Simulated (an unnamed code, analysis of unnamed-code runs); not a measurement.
# Does V_Cd go to the (001) surface of CaCd2P2?

How does the energy of V_Cd change with depth under the (001) face of CaCd2P2? Model: a cell of 40 host atoms with 1 Cd taken out, a symmetric slab with vacuum.

Program: the unnamed code. Level of theory: plane-wave PAW DFT, PBEsol; a slab with vacuum, neutral defects. Results are calculated unless marked as measured.

### 1. The structure

The cell holds 39 atoms: 8 Ca, 15 Cd and 16 P. Its edges and angles: a = 8.585 Å, b = 8.585 Å, c = 25.000 Å, α = 90.0°, β = 90.0°, γ = 120.0°. It derives from CaCd2P2 (space group P-3m1), repeated 2×2×1. Vacuum lies along c. Nearest the centre at fractional (0.167, 0.334, 0.728): P9 at 2.53 Å, P19 at 2.53 Å, P29 at 2.53 Å, Ca11 at 3.36 Å, Ca31 at 3.36 Å, Ca2 at 3.36 Å, P8 at 3.91 Å, Cd35 at 4.29 Å.

As a file:

```xyz
39
Lattice="8.5846 0.0000 0.0000 -4.2923 7.4345 0.0000 0.0000 0.0000 25.0000" Properties=species:S:1:pos:R:3
Ca    0.0011    0.0045    9.0755
Ca    0.0017    0.0049   15.9325
Cd    2.1475    1.2440    6.8066
Cd    0.0013    2.4828   11.5415
Cd    2.1476    1.2439   13.4652
P     0.0011    2.4829    7.3342
P     2.1476    1.2438   10.7099
P     0.0014    2.4829   14.2967
P     2.1475    1.2438   17.6742
Ca   -2.1450    3.7221    9.0751
Ca   -2.1447    3.7221   15.9326
Cd    0.0010    4.9609    6.8059
Cd   -2.1449    6.2001   11.5418
Cd    0.0011    4.9611   13.4657
Cd   -2.1451    6.2001   18.2023
P    -2.1450    6.2002    7.3335
P     0.0013    4.9610   10.7101
P    -2.1448    6.2003   14.2971
P     0.0012    4.9612   17.6742
Ca    4.2937    0.0045    9.0752
Ca    4.2933    0.0047   15.9330
Cd    6.4396    1.2440    6.8058
Cd    4.2939    2.4828   11.5420
Cd    6.4399    1.2437   13.4661
Cd    4.2938    2.4830   18.2020
P     4.2936    2.4831    7.3343
P     6.4398    1.2436   10.7103
P     4.2937    2.4829   14.2970
P     6.4399    1.2440   17.6730
Ca    2.1474    3.7223    9.0749
Ca    2.1473    3.7219   15.9324
Cd    4.2934    4.9613    6.8059
Cd    2.1474    6.1999   11.5424
Cd    4.2937    4.9612   13.4663
Cd    2.1476    6.2004   18.2013
P     2.1471    6.2002    7.3336
P     4.2936    4.9609   10.7103
P     2.1474    6.2001   14.2974
P     4.2936    4.9611   17.6740
```

The cell's shortest repeat is 8.6 Å.

### 2. The clean slab

The slab is cut stoichiometric, symmetric and without a dipole, at the in-plane lattice of the database's bulk structure, and all its atoms relax. Miller indices refer to pymatgen's conventional standard cell, whose axes can be ordered otherwise than in the space-group symbol.

Contents of slab/input.yaml:

```yaml
crystal:
  lattice:
    - [4.292307, 0.0, 0.0]
    - [-2.146153, 3.717247, 0.0]
    - [0.0, 0.0, 25.0]
  atoms:
    - { symbol: Ca, position: [0.0, 0.0, 0.358891] }
    - { symbol: Ca, position: [0.0, 0.0, 0.641109] }
    - { symbol: Cd, position: [0.6666667, 0.3333333, 0.256758] }
    - { symbol: Cd, position: [0.3333333, 0.6666667, 0.461024] }
    - { symbol: Cd, position: [0.6666667, 0.3333333, 0.538976] }
    - { symbol: Cd, position: [0.3333333, 0.6666667, 0.743242] }
    - { symbol: P, position: [0.3333333, 0.6666667, 0.2910098] }
    - { symbol: P, position: [0.6666667, 0.3333333, 0.4267723] }
    - { symbol: P, position: [0.3333333, 0.6666667, 0.5732277] }
    - { symbol: P, position: [0.6666667, 0.3333333, 0.7089902] }
basis:
  ecutwfc: 420
  xc_grid: 2
hamiltonian:
  xc: pbesol
kpoints:
  mp_grid: { grid: [4, 4, 1] }
scf:
  occupations: { method: fermi_dirac, width: 0.01 }
  max_iter: 80
relax:
  f_tol: 0.01
  max_steps: 100
  random_displacement: { amplitude: 0.03, seed: 1420 }
output:
  forces: true
  eigenvalues: true
```

Command:

```sh
> dft run input.yaml --threads 8 --pin off --max-ram 18841MiB --backend cpu --events-out ev --progress --plain --runs-dir out
```

Numbers of over 12 decimals in the logs are rounded to 6 here.

What it wrote:

```text
[... repeated set-up lines and file paths are left out, and long positions are rounded to six places ...]
The last accepted step is kept in <dir> (removed where the run ends without a failure and the disk answers)
Engine: dft, aarch64-unknown-linux-gnu
Pseudopotentials: kind: paw
Pseudopotential: Ca, paw, valence charge 10, recommended cutoff 420 eV (normal), Ca.paw
Pseudopotential: Cd, paw, valence charge 20, recommended cutoff 420 eV (normal), Cd.paw
Pseudopotential: P, paw, valence charge 5, recommended cutoff 420 eV (normal), P.paw
Functional definition: PBEsol
  exchange = pbesol_x
  correlation = pbesol_c
Crystal: 10 atoms, lattice volume = 398.889 Å³
Basis set: ecut = 420 eV, 7745 PW (Γ), exchange–correlation on 60×60×360 points (8 copies of the dense FFT grid, shifted against one another)
Bands: 72, of which v1, the nominal top of the filled ones, is band 60 counted from 1 (59 counted from 0)
Symmetry: 1 space group operations
k-points: 10 of 16 (time reversal used)
Non-local potential: Ca, projectors of the file, l = 0: 3, l = 1: 2, l = 2: 2
Non-local potential: Cd, projectors of the file, l = 0: 3, l = 1: 2, l = 2: 2, l = 3: 1
Non-local potential: P, projectors of the file, l = 0: 2, l = 1: 2, l = 2: 2
PAW form: soft (Blöchl's): semilocal exchange-correlation on the pseudo side does not see the compensation charge
PAW frozen core: Ca, regenerated for the run's functional, and the local potential with it (the file was generated under x = pbe(κ = 0.804, μ = 0.219515), c = pbe(β = 0.066725))
PAW frozen core: Cd, regenerated for the run's functional, and the local potential with it (the file was generated under x = pbe(κ = 0.804, μ = 0.219515), c = pbe(β = 0.066725))
PAW frozen core: P, regenerated for the run's functional, and the local potential with it (the file was generated under x = pbe(κ = 0.804, μ = 0.219515), c = pbe(β = 0.066725))
PAW one-centre angular grid: Ca, 110 points (default); XC on 64 Gauss nodes
PAW one-centre angular grid: Cd, 590 points (default); XC on 64 Gauss nodes
PAW one-centre angular grid: P, 110 points (default); XC on 64 Gauss nodes
Initial density: superposition of atomic densities (neutral atoms: chi_scale 0, normalization atom), corrected by the library's trained network
Initial wavefunctions: pseudopotential atomic-orbital guess
Functional: x = pbesol(κ = 0.804, μ = 0.123457), c = pbesol(β = 0.046)
SCF iter   1: F=—  HF=-39288.267921 eV  |F-HF|=—  |Δ(HF+E_count)|=         —  Δρ=3.61e-3  dr2=8.63e-2  ethr=1.77e-3  ⟨swp⟩=14.5  Hψ=4101  notcnv=0  defer=5
[...]
relax step   2: F+E_penalty+E_count = -39288.51627877 eV  Δ(F+E_penalty+E_count) = -2.691e-1 eV  max|allowed force component| = 2.565e-1 eV/Å  Δτ_max = 0.1947 Å  (6 SCF iters, dr2 threshold 5.41e-5 eV, accepted)
[...]
relax step   5: F+E_penalty+E_count = -39288.57025599 eV  Δ(F+E_penalty+E_count) = -4.263e-4 eV  max|allowed force component| = 2.921e-3 eV/Å  Δτ_max = 0.0076 Å  (5 SCF iters, dr2 threshold 2.34e-7 eV, accepted)
[...]
relax step   6: F+E_penalty+E_count = -39288.57025608 eV  Δ(F+E_penalty+E_count) = -9.192e-8 eV  max|allowed force component| = 2.787e-3 eV/Å  Δτ_max = 0.0000 Å  (2 SCF iters, accepted)
SCF converged after 2 iterations
Free energy (F): -39288.570256 eV
Harris-Foulkes:  -39288.570256 eV  (|F-HF|=4.57e-9)
Internal energy: -39288.570256 eV  (E = F + TS)
E sigma→0 (E₀):  -39288.570256 eV
Fermi energy:    3.906452 eV
--- Per-component energies (eV) ---
  E_band       = -2829.271586
  E_kinetic    = 2853.897279
  E_local      = -86655.378363  (includes V_loc(G=0)·N_el)
  E_nonlocal   = 408.116402
  E_hartree    = 42172.806608
  E_xc         = -1218.563232
  E_vxc        = -1468.960065  (∫ρ·V_xc dr)
  E_paw        = -19941.716244  (= ΣΔE_a)
  E_vpaw       = -2312.542277  (= ΣTr[D̂ρ^β])
  E_aug_tail   = 0.000047  (compensation charges beyond the density's cutoff)
  E_ewald      = 23090.477436
  E_core_change = 1.789812  (= ΣΔE_core)
  E_smearing   = -0.000000  (= −TS)
  E_closure    = 0.000000  (closes the sum)
  Σ components = -39288.570256   (vs F -39288.570256, Δ=0.00e0)
--- Forces (eV/Å), atoms counted from 1 ---
  atom   1  Ca     0.00004797    -0.00001701    -0.00059956
  atom   2  Ca    -0.00001339    -0.00005742     0.00043925
  atom   3  Cd     0.00002307     0.00007553    -0.00141099
  atom   4  Cd     0.00001376     0.00002916     0.00163314
  atom   5  Cd    -0.00002398     0.00002516    -0.00179322
  atom   6  Cd    -0.00006778     0.00005112     0.00148199
  atom   7  P     -0.00006163    -0.00003083     0.00102091
  atom   8  P     -0.00013549     0.00002598    -0.00264001
  atom   9  P      0.00006699    -0.00004402     0.00278291
  atom  10  P      0.00015086    -0.00005789    -0.00095426
  max |Σ_I F_I| component: 3.99e-5 eV/Å
--- Band table (eV; the first three rows and the last of 10) ---
  k-point 0: bands = ["-99.0391", "-99.0377", "-98.9483", "-98.9481", [... 64 left out ...] "6.1944", "6.2901", "6.7899", "7.3853"]
  k-point 1: bands = ["-99.0389", "-99.0379", "-98.9483", "-98.9481", [... 64 left out ...] "7.1375", "7.3029", "7.3289", "7.3742"]
  [... further k-points left out ...]
--- Relaxed structure (6 steps of the walk, 6 accepted, 0 SCFs on fresh bases) ---
  F+E_penalty+E_count = -39288.57025608 eV   max|allowed force component| = 2.787e-3 eV/Å
  atoms:
    - { symbol: Ca, position: [0.000950, 0.001261, 0.363391] }
    - { symbol: Ca, position: [0.000929, 0.001304, 0.636918] }
    - { symbol: Cd, position: [0.667617, 0.334587, 0.272890] }
    - { symbol: Cd, position: [0.334284, 0.667932, 0.461861] }
    - { symbol: Cd, position: [0.667600, 0.334625, 0.538449] }
    - { symbol: Cd, position: [0.334254, 0.667968, 0.727416] }
    - { symbol: P, position: [0.334286, 0.667923, 0.294694] }
    - { symbol: P, position: [0.667622, 0.334597, 0.428288] }
    - { symbol: P, position: [0.334264, 0.667963, 0.572021] }
    - { symbol: P, position: [0.667585, 0.334637, 0.705613] }
```

The job ended after 23 s (8 threads of Arm Neoverse V1, shared host; peak memory 1.3 GiB; 2.9 min of CPU time).

Relaxation path:

| step | energy less that of the first step (eV) | largest force component (eV/Å) |
| --- | --- | --- |
| 1 | 0.0000 | 0.9302 |
| 2 | -0.2691 | 0.2565 |
| 3 | -0.3207 | 0.0898 |
| 4 | -0.3226 | 0.0437 |
| 5 | -0.3231 | 0.0029 |
| 6 | -0.3231 | 0.0028 |

The atoms that moved most (Å, from the sites as typed, ahead of the random displacement, the mean shift of all atoms taken out):

| atom | dx | dy | dz | length |
| --- | --- | --- | --- | --- |
| Cd6 | 0.000 | 0.000 | -0.400 | 0.400 |
| Cd3 | 0.000 | 0.000 | 0.399 | 0.399 |
| Ca1 | 0.000 | 0.000 | 0.109 | 0.109 |
| Ca2 | 0.000 | 0.000 | -0.109 | 0.109 |
| P10 | 0.000 | 0.000 | -0.088 | 0.088 |
| P7 | 0.000 | 0.000 | 0.088 | 0.088 |
| P8 | 0.000 | 0.000 | 0.034 | 0.034 |
| P9 | 0.000 | 0.000 | -0.034 | 0.034 |

With the common shift taken out, atoms move by up to 0.40 Å from the bulk-cut sites, and by up to 0.40 Å along the normal.

On a dense mesh the slab's energy differs by 17 meV an atom, so the supercells take one more k-point along each vector.

### 3. Does the supercell reconstruct?

The clean supercell is relaxed from displaced atoms, since a reconstruction that only the larger cell allows would otherwise be counted to the defect.

Contents of pristine.relax/input.yaml:

```yaml
crystal:
  lattice:
    - [8.584614, 0.0, 0.0]
    - [-4.292306, 7.434494, 0.0]
    - [0.0, 0.0, 25.0]
  atoms:
    - { symbol: Ca, position: [0.00047495, 0.0006305, 0.36339091] }
    - { symbol: Ca, position: [0.00046467, 0.00065222, 0.6369177] }
    - { symbol: Cd, position: [0.33380825, 0.16729335, 0.27289036] }
    - { symbol: Cd, position: [0.16714196, 0.3339659, 0.4618607] }
[... 30 atom lines left out ...]
    - { symbol: Cd, position: [0.83380009, 0.66731226, 0.53844859] }
    - { symbol: Cd, position: [0.66712712, 0.83398403, 0.72741591] }
    - { symbol: P, position: [0.66714296, 0.83396151, 0.29469361] }
    - { symbol: P, position: [0.83381098, 0.66729828, 0.42828783] }
    - { symbol: P, position: [0.66713198, 0.83398147, 0.57202117] }
    - { symbol: P, position: [0.83379261, 0.66731838, 0.70561259] }
basis:
  ecutwfc: 420
  xc_grid: 2
hamiltonian:
  xc: pbesol
kpoints:
  mp_grid: { grid: [3, 3, 1] }
scf:
  occupations: { method: fermi_dirac, width: 0.01 }
  max_iter: 80
output:
  forces: true
relax:
  f_tol: 0.015
  max_steps: 80
  random_displacement: { amplitude: 0.05, seed: 1429 }
```

What it wrote:

```text
[...]
Crystal: 40 atoms, lattice volume = 1595.557 Å³
Basis set: ecut = 420 eV, 31229 PW (Γ), exchange–correlation on 120×120×360 points (8 copies of the dense FFT grid, shifted against one another)
Bands: 288, of which v1, the nominal top of the filled ones, is band 240 counted from 1 (239 counted from 0)
Symmetry: 1 space group operations
k-points: 5 of 9 (time reversal used)
[...]
SCF iter   1: F=—  HF=-157154.703676 eV  |F-HF|=—  |Δ(HF+E_count)|=         —  Δρ=4.16e-3  dr2=4.03e-1  ethr=1.77e-3  ⟨swp⟩=11.4  Hψ=7685  notcnv=0  defer=105
[...]
SCF iter   8: F=-157154.599592 eV  HF=-157154.599591 eV  |F-HF|=9.35e-7  |Δ(HF+E_count)|=   4.61e-6  Δρ=6.03e-6  dr2=8.97e-7  ethr=1.17e-9  ⟨swp⟩=4.2  Hψ=4193  notcnv=0
SCF 1 converged in 8 iterations: F = -157154.599592 eV  dr2 = 8.97e-7
[...]
- { symbol: Cd, position: [0.166753, 0.834347, 0.461492] }
    - { symbol: Cd, position: [0.333405, 0.667684, 0.538448] }
    - { symbol: Cd, position: [0.166732, 0.834351, 0.727912] }
    - { symbol: P, position: [0.166750, 0.834356, 0.293160] }
    - { symbol: P, position: [0.333428, 0.667682, 0.428227] }
    - { symbol: P, position: [0.166784, 0.834375, 0.571705] }
    - { symbol: P, position: [0.333428, 0.667703, 0.706790] }
    - { symbol: Ca, position: [0.500087, 0.000982, 0.362829] }
    - { symbol: Ca, position: [0.500059, 0.001014, 0.637143] }
[...]
- { symbol: Ca, position: [0.500112, 0.501056, 0.362818] }
    - { symbol: Ca, position: [0.500074, 0.501002, 0.637117] }
    - { symbol: Cd, position: [0.833414, 0.667712, 0.272059] }
    - { symbol: Cd, position: [0.666747, 0.834324, 0.461518] }
    - { symbol: Cd, position: [0.833448, 0.667699, 0.538472] }
    - { symbol: Cd, position: [0.666800, 0.834388, 0.727874] }
    - { symbol: P, position: [0.666733, 0.834364, 0.293164] }
    - { symbol: P, position: [0.833421, 0.667668, 0.428234] }
    - { symbol: P, position: [0.666746, 0.834339, 0.571716] }
    - { symbol: P, position: [0.833433, 0.667684, 0.706782] }
[key lines of the parts left out:]
SCF converged after 7 iterations
Free energy (F): -157154.896128 eV
Fermi energy:    3.884278 eV
```

Run time: 2.8 min. Hardware: 8 threads; peak memory 8.7 GiB.

Atoms end at most 0.03 Å from the small cell's positions, so the small cell's structure is at least a local minimum.

(Continued in part 2 of 3.)

[Logs are printed without paths, hosts, clocks, repeated set-up lines and the standing remarks that a program may print on its own settings, such as how far it seeks lower states.]

[Hosts, paths, dates, database ids (printed as entryN), source tags and the programs' standing remarks are cut or masked in the printed files.]

[Maps of the electrostatic potential energy from the unnamed code leave out the sawtooth potential of an applied field or a dipole correction, so their vacuum need not be flat.]
